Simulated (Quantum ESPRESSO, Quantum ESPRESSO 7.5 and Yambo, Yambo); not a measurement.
# MgSe (Fm-3m): G0W0 with and without spin-orbit coupling

Wanted: the effect of spin-orbit coupling on the quasiparticle gap of MgSe (Fm-3m).

Calculated with Quantum ESPRESSO 7.5 and Yambo 5.3.0; PBE and many-body steps on it, plane waves.

The database entry behind the starting cell differs from later determinations by our own check (0.1 to 0.3 % short, probably kX units), so it need not match the best structure at ambient conditions.

**1. Set-up**

Symmetry: Fm-3m, No. 225, cubic system. Conventional cell: a = 5.451 Å, b = 5.451 Å, c = 5.451 Å, α = 90.00°, β = 90.00°, γ = 90.00°. Nearest to Mg lie 6 Se at 2.73 Å. Nearest to Se lie 6 Mg at 2.73 Å. Farther neighbours and most contacts between anions are not listed.

The cell and positions come from the Crystallography Open Database and are kept as given unless a step says otherwise.

**2. Empty states on the mesh, 4×4×4 mesh, 119 bands**

This step: Quantum ESPRESSO 7.5; DFT, PBE, plane waves, norm-conserving pseudopotentials.

The sums over transitions need many empty states on a uniform mesh; this step solves for them.

pw.in reads:

```
&control
  calculation = 'nscf'
  prefix = 'x'
  outdir = 'o'
  pseudo_dir = 'pseudo'
/
&system
  ibrav = 0
  nat = 2
  ntyp = 2
  ecutwfc = 78.0
  nbnd = 119
  force_symmorphic = .true.
/
&electrons
  conv_thr = 1e-9
  electron_maxstep = 80
  diago_full_acc = .true.
  diago_thr_init = 5e-6
/
ATOMIC_SPECIES
  Mg 24.305 Mg.upf
  Se 78.971 Se.upf
CELL_PARAMETERS angstrom
  -0.0000000000 2.7255000000 2.7255000000
  2.7255000000 -0.0000000000 2.7255000000
  2.7255000000 2.7255000000 -0.0000000000
ATOMIC_POSITIONS crystal
  Mg 0.0000000000 0.0000000000 0.0000000000
  Se 0.5000000000 0.5000000000 0.5000000000
K_POINTS automatic
  4 4 4 0 0 0
```

The run is started by

```bash
$ OMP_NUM_THREADS=1 mpirun -n 4 pw.x -nk 4 -in pw.in > pw.out
```

Output:

```text
Program PWSCF v.7.5 starts

     This program is part of the open-source Quantum ESPRESSO suite
     for quantum simulation of materials; please cite
         "P. Giannozzi et al., J. Phys.:Condens. Matter 21 395502 (2009);
         "P. Giannozzi et al., J. Phys.:Condens. Matter 29 465901 (2017);
         "P. Giannozzi et al., J. Chem. Phys. 152 154105 (2020);
     in publications or presentations arising from this work. More details at

     Atomic positions and unit cell read from directory:
     o/x.save/

     Message from routine setup:
[...]
72.5251  72.9168  74.5907  75.0001  75.0001  77.3495  79.2978  83.2788
     [... 3 further rows ...]
   101.8062 101.8062 103.2310 103.5953 103.6512 103.6512 103.9606 103.9606
   104.0457 104.9906 104.9906 107.9252 108.2961 108.6050 108.6050

          k = 0.3536 0.0000 0.0000 (  3178 PWs)   bands (ev):

     [... further k-points ...]

     highest occupied, lowest unoccupied level (ev):     8.0759    9.8883

     XML data file, pseudopotentials, collected wavefunctions

=------------------------------------------------------------------------------=
   JOB DONE.
=------------------------------------------------------------------------------=
```

Wall time 6.2 s (4 MPI ranks of Arm Neoverse V2, shared host); peak memory 0.33 GiB.

Numbers from this step:

- gap: 1.812 eV
- k of the valence top: 0, 0, 0
- k of the conduction bottom: 0, -0.5, -0.5
- least direct gap: 2.596 eV
- k points computed: 8
- lowest point of the top converged band, above the valence top: 96.2451 eV

On this mesh the gap is 1.812 eV.

The density comes from a self-consistent run that is not shown.

**3. Conversion and set-up**

This step: Yambo 5.3.0; conversion and set-up on PBE, plane waves, norm-conserving pseudopotentials.

The states are converted to the many-body program's format and the q mesh is built.

The run is started by

```bash
$ (cd o/x.save; p2y > p2y.log; mv SAVE ../..); yambo > setup.log
```

Output:

```text
 Yambo, version 5.3.0

 [02] CORE Variables Setup
 =========================

  [02.01] Unit cells
  ==================

  Cell kind             :  FCC
  Atoms in the cell     :  Mg  Se
  number of Mg atoms    :  1
  number of Se atoms    :  1

  List of atomic masses
  Mass of Mg    :  24.30500
  Mass of Se    :  78.97100

  List of atomic coordinates    : [cc]
  Mg1       :  0.000000  0.000000  0.000000  order 1
  Se1       :  5.150449  5.150449  5.150449  order 2

  Alat factors          :  5.150449  5.150449  5.150449 [a.u.]
  Direct lattice volume :  273.2531 [a.u.]
[...]
==========================================

 IBZ Q-points                                      :   8
 BZ  Q-points                                      :   64

 K/Q-points units:
 rlu = crystal or reduced units; cc = cartesian coordinates; iku = interal k-units

 Q [1]          [rlu]:  0.000000  0.000000  0.000000
 Q [2]          [rlu]: -0.29636E-17 -0.29636E-17  0.25000
 Q [3]          [rlu]:  0.59272E-17  0.59272E-17 -0.50000
[...]
Q [7]          [rlu]: -0.44101E-17 -0.50000     -0.50000
 Q [8]          [rlu]:  0.250000 -0.500000 -0.250000

  [03.01] X indexes
  =================

   [03.01.01] Sigma indexes
   ========================

 [06] Game Over & Game summary
```

**4. Scalar-relativistic**

Now the one-shot GW correction: screening in the RPA, then the self-energy of the levels asked for.

This step: G0W0 on PBE, plane waves, norm-conserving pseudopotentials.

gw1.in reads:

```
HF_and_locXC
gw0
dyson
ppa
em1d
rim_cut
RandQpts= 1000000
RandGvec= 1 RL
EXXRLvcs= 78 Ry
VXCRLvcs= 312 Ry
Chimod= "HARTREE"
% BndsRnXp
 1 | 119 |
%
NGsBlkXp= 10.5 Ry
% LongDrXp
 1 | 1 | 1 |
%
% GbndRnge
 1 | 119 |
%
DysSolver= "n"
ExtendOut
PPAPntXp= 27.21138 eV
% QPkrange
 1 | 1 | 12 | 15 |
 7 | 7 | 12 | 15 |
%
```

The run is started by

```bash
$ OMP_NUM_THREADS=1 mpirun -n 4 yambo -F gw1.in -J gw1 -C gw1 > gw1.log
```

Output:

```text
 Yambo, version 5.3.0

 [02] CORE Variables Setup
 =========================

  [... cell, symmetries and grids as in the set-up ...]

  [02.05] Energies & Occupations
  ==============================

  [X] === General ===
  [X] Electronic Temperature                        :  0.000000  0.000000 [eV K]
  [X] Bosonic    Temperature                        :  0.000000  0.000000 [eV K]
  [X] Finite Temperature mode                       : no
  [X] El. density                                   :  0.64210E+24 [cm-3]
  [X] Fermi Level                                   :  8.075910 [eV]

  [X] === Gaps and Widths ===
  [X] Conduction Band Min                           :  1.812413 [eV]
  [X] Valence Band Max                              :  0.000000 [eV]
  [X] Filled Bands                                  :  13
  [X] Empty Bands                                   :   14  119
  [X] Direct Gap                                    :  2.596227 [eV]
  [X] Direct Gap localized at k                     :  1
  [X] Indirect Gap                                  :  1.812413 [eV]
  [X] Indirect Gap between kpts                     :   1   7
  [X] Last valence band width                       :  2.548684 [eV]
  [X] 1st conduction band width                     :  3.008191 [eV]

 [03] Transferred momenta grid and indexing
 ==========================================

 IBZ Q-points                                      :   8
 BZ  Q-points                                      :   64

 K/Q-points units:
 rlu = crystal or reduced units; cc = cartesian coordinates; iku = interal k-units

 Q [1]          [rlu]:  0.000000  0.000000  0.000000
 Q [2]          [rlu]: -0.29636E-17 -0.29636E-17  0.25000
 Q [3]          [rlu]:  0.59272E-17  0.59272E-17 -0.50000
 Q [4]          [rlu]:  0.22051E-17  0.25000      0.25000
 Q [5]          [rlu]:  0.22525E-16  0.25000      0.50000
 Q [6]          [rlu]:  0.59272E-17  0.25000     -0.25000
 Q [7]          [rlu]: -0.44101E-17 -0.50000     -0.50000
 Q [8]          [rlu]:  0.250000 -0.500000 -0.250000

 [04] Coloumb potential Random Integration (RIM)
 ===============================================

  [04.01] RIM initialization
  ==========================

  * Diagonal components only detected *

  8 x (sBL volume)        :  0.113471 [a.u.]
  sBZ random points       :  1000000
  Points outside the sBZ  :   7999624
  RL volume               :  0.907767 [a.u.]
  Integrated volume       :  0.907810 [a.u.]

  [04.02] RIM integrals
  =====================

  Gamma point sphere radius             :  0.087817 [a.u.]
  Points outside the sphere             :   799635
  [Int_sBZ(q=0) 1/q^2]*(Vol_sBZ)^(-1/3) =:  7.763403
                                 should be <:  7.795600

  Summary of Coulomb integrals for non-metallic bands |Q|[au] RIM/Bare

  Q [1] 0.100000E-4 0.995870 * Q [2] 0.264123 1.064378
  Q [4] 0.304982 1.063960 * Q [6] 0.431310 1.026260
  Q [5] 0.505756 1.019161 * Q [3] 0.528245 1.016674
  Q [7] 0.609965 1.013019 * Q [8] 0.681961 1.009952

 [05] Dipoles
 ============

  [05.01] Setup: observables and procedures
  =========================================

 [06] Dynamic Dielectric Matrix (PPA)
 ====================================

 [WR./gw1//ndb.pp]---------------------------------------------------------------
  Brillouin Zone Q/K grids (IBZ/BZ)                :    8   64    8   64
  RL vectors                                       :   3839 [WF]
  Coulomb cutoff potential                         : none
  Electronic Temperature                           :  0.000000 [K]
  Bosonic    Temperature                           :  0.000000 [K]
  PPA    diel. fun.  energies                      : Perdew, Burke & Ernzerhof(X)+Perdew, Burke & Ernzerhof(C)
  wavefunctions                                    : Perdew, Burke & Ernzerhof(X)+Perdew, Burke & Ernzerhof(C)
  Global Gauge                                     : length
  X matrix size                                    :  169
  X band range                                     :    1  119
  X e/h energy range                               : -1.000000 -1.000000 [eV]
  X Time ordering                                  : R
  X Hxc Kernel                                     : HARTREE
  X Drude frequency                                :  0.000000  0.000000
  X poles                                          :  100.0000 [o/o]
  RL vectors in the sum                            :   3839
  [r,Vnl] included                                 : yes
  Field direction                                  :  0.577350E-5  0.577350E-5  0.577350E-5
  BZ energy Double Grid                            : no
  BZ energy DbGd points                            : 0
  BZ Q point size factor                           : -1.000000
  X Optical Averaged directions                    : none

 [07] Local Exchange-Correlation + Non-Local Fock
 ================================================

 [VXC] Plane waves :  25509
 [EXS] Plane waves :   3215

 QP @ state[ 1 ] K range:  1  1
 QP @ state[ 1 ] b range:  12  15
 QP @ state[ 2 ] K range:   7   7
 QP @ state[ 2 ] b range:  12  15

 [xc] Functional : Perdew, Burke & Ernzerhof(X)+Perdew, Burke & Ernzerhof(C)
 [xc] LIBXC used to calculate xc functional
  PP Number of Atomic Species                      :  2
  NLCC RL compoments                               :  25509
  PP Number of Atomic Species                      :  2
  NLCC RL compoments                               :  25509

 [xc] E_xc :  -19.71939 [Ha]
      E_xc :  -39.43879 [Ry]

  Local XC kind (lXC) : Perdew, Burke & Ernzerhof(X)+Perdew, Burke & Ernzerhof(C)
  Non-Local XC kind (nlXC) : Hartree-Fock

  Corrections @ K [1] :  [eV]
 <12|nlXC|12> = -17.50899  0.24056E-18 <12|lXC|12> = -13.85615  0.37764E-15
 <13|nlXC|13> = -17.50867  0.88446E-17 <13|lXC|13> = -13.85615 -0.32980E-19
 <14|nlXC|14> = -8.091315  0.53556E-17 <14|lXC|14> = -12.03005  0.18894E-15
 <15|nlXC|15> = -4.139493  0.24634E-17 <15|lXC|15> = -9.092797  0.25638E-22

  Corrections @ K [7] :  [eV]
 <12|nlXC|12> = -16.59671  0.60509E-17 <12|lXC|12> = -12.62910 -0.14161E-15
 <13|nlXC|13> = -16.59657 -0.44525E-17 <13|lXC|13> = -12.62910 -0.94386E-16
 <14|nlXC|14> = -6.278162  0.12863E-17 <14|lXC|14> = -10.24909 -0.47237E-16
 <15|nlXC|15> = -4.198955 -0.17752E-17 <15|lXC|15> = -8.357633 -0.47204E-16

 [08] Dyson equation: Newton solver
 ==================================

  [08.01] G0W0 (W PPA)
  ====================

  [  GW  ] Bands range     :    1  119
  [GW/PPA] G damping       :  0.100000 [eV]

  QP @ state[ 1 ] K range:  1  1
  QP @ state[ 1 ] b range:  12  15
  QP @ state[ 2 ] K range:   7   7
  QP @ state[ 2 ] b range:  12  15

   Sc/G bands                                       :    1  119
   Sc/G damping                                     :  0.100000 ev
   Sc bands terminator                              : no
   Sx RL components                                 :   3215

   QP @ state[ 1 ] K range                          :  1  1
   QP @ state[ 1 ] b range                          :  12  15
   QP @ state[ 2 ] K range                          :   7   7
   QP @ state[ 2 ] b range                          :  12  15
   GF energies kind                                 : Perdew, Burke & Ernzerhof(X)+Perdew, Burke & Ernzerhof(C)
   GF WF`s kind                                     : Perdew, Burke & Ernzerhof(X)+Perdew, Burke & Ernzerhof(C)
   Xs energies kind                                 : Perdew, Burke & Ernzerhof(X)+Perdew, Burke & Ernzerhof(C)
   Xs WF`s kind                                     : Perdew, Burke & Ernzerhof(X)+Perdew, Burke & Ernzerhof(C)

 [11] Game Over & Game summary
```

Numbers from this step:

```
G0W0 gap on the points computed              : 3.639 eV
starting gap on the mesh                     : 1.812 eV
k of the valence top                         : 0, 0, 0
k of the conduction bottom                   : 0, -0.5, -0.5
least direct G0W0 gap on the computed points : 4.251 eV
Z at the valence top                         : 0.7991
Z at the conduction bottom                   : 0.8191
```

The gap on the mesh goes from 1.81 eV to 3.64 eV, a correction of +1.83 eV.

**5. Empty states on the mesh, 4×4×4 mesh, 238 bands**

This step: Quantum ESPRESSO 7.5; DFT, PBE with spin-orbit coupling, plane waves, norm-conserving pseudopotentials.

pw.in: that of step 2 with these lines changed.

```diff
@@ -11,4 +11,6 @@
   ecutwfc = 78.0
-  nbnd = 119
+  nbnd = 238
   force_symmorphic = .true.
+  noncolin = .true.
+  lspinorb = .true.
 /
```

The run is started by

```bash
$ OMP_NUM_THREADS=1 mpirun -n 4 pw.x -nk 4 -in pw.in > pw.out
```

Output:

```text
[banner, memory and clock lines left out]
Program PWSCF v.7.5 starts

     Atomic positions and unit cell read from directory:
     o/x.save/

     Message from routine setup:
     using ibrav=0 with symmetry is DISCOURAGED, use correct ibrav instead

     G-vector sticks info

     bravais-lattice index     =            0
     lattice parameter (alat)  =       7.2838  a.u.
     unit-cell volume          =     273.2531 (a.u.)^3
     number of atoms/cell      =            2
     number of atomic types    =            2
     number of electrons       =        26.00
[...]
[... 18 further rows ...]
[...]
108.2863 108.2863 109.0277 109.0277 109.8992 109.8992

          k =-0.3536-0.3536 0.3536 (  3178 PWs)   bands (ev):

[...]
41.0658  41.0658  41.4070  41.4070  43.5334  43.5334  43.8345  43.8345
     [... 18 further rows ...]
   104.0472 104.0472 104.9902 104.9902 104.9941 104.9941 107.9255 107.9255
   108.2988 108.2988 108.6050 108.6050 108.6052 108.6052

          k = 0.3536 0.0000 0.0000 (  3178 PWs)   bands (ev):

     [... further k-points ...]

     highest occupied, lowest unoccupied level (ev):     8.2179    9.8905

     XML data file, pseudopotentials, collected wavefunctions
```

The job ended after 32 s (4 MPI ranks; peak memory 0.74 GiB).

This step gave:

```
gap                                                           : 1.673 eV
k of the valence top                                          : 0, 0, 0
k of the conduction bottom                                    : 0, -0.5, -0.5
least direct gap                                              : 2.460 eV
k points computed                                             : 8
lowest point of the top converged band, above the valence top : 96.1557 eV
```

On this mesh the gap is 1.673 eV.

The density comes from a self-consistent run that is not shown, made with spin-orbit coupling and fully relativistic files.

(Part 1 of 2 ends here.)

[Paths, hosts, dates, memory and timing lines, banners, echoed tables and standing remarks are left out of the program output.]

[Logs are printed without paths, hosts, clocks, repeated set-up lines and the standing remarks that a program may print on its own settings, such as how far it seeks lower states.]

[Runs of the session that timed out or met a known fault of the program may be left out.]

[Hosts, paths, dates, database ids (printed as entryN), source tags and the programs' standing remarks are cut or masked in the printed files.]
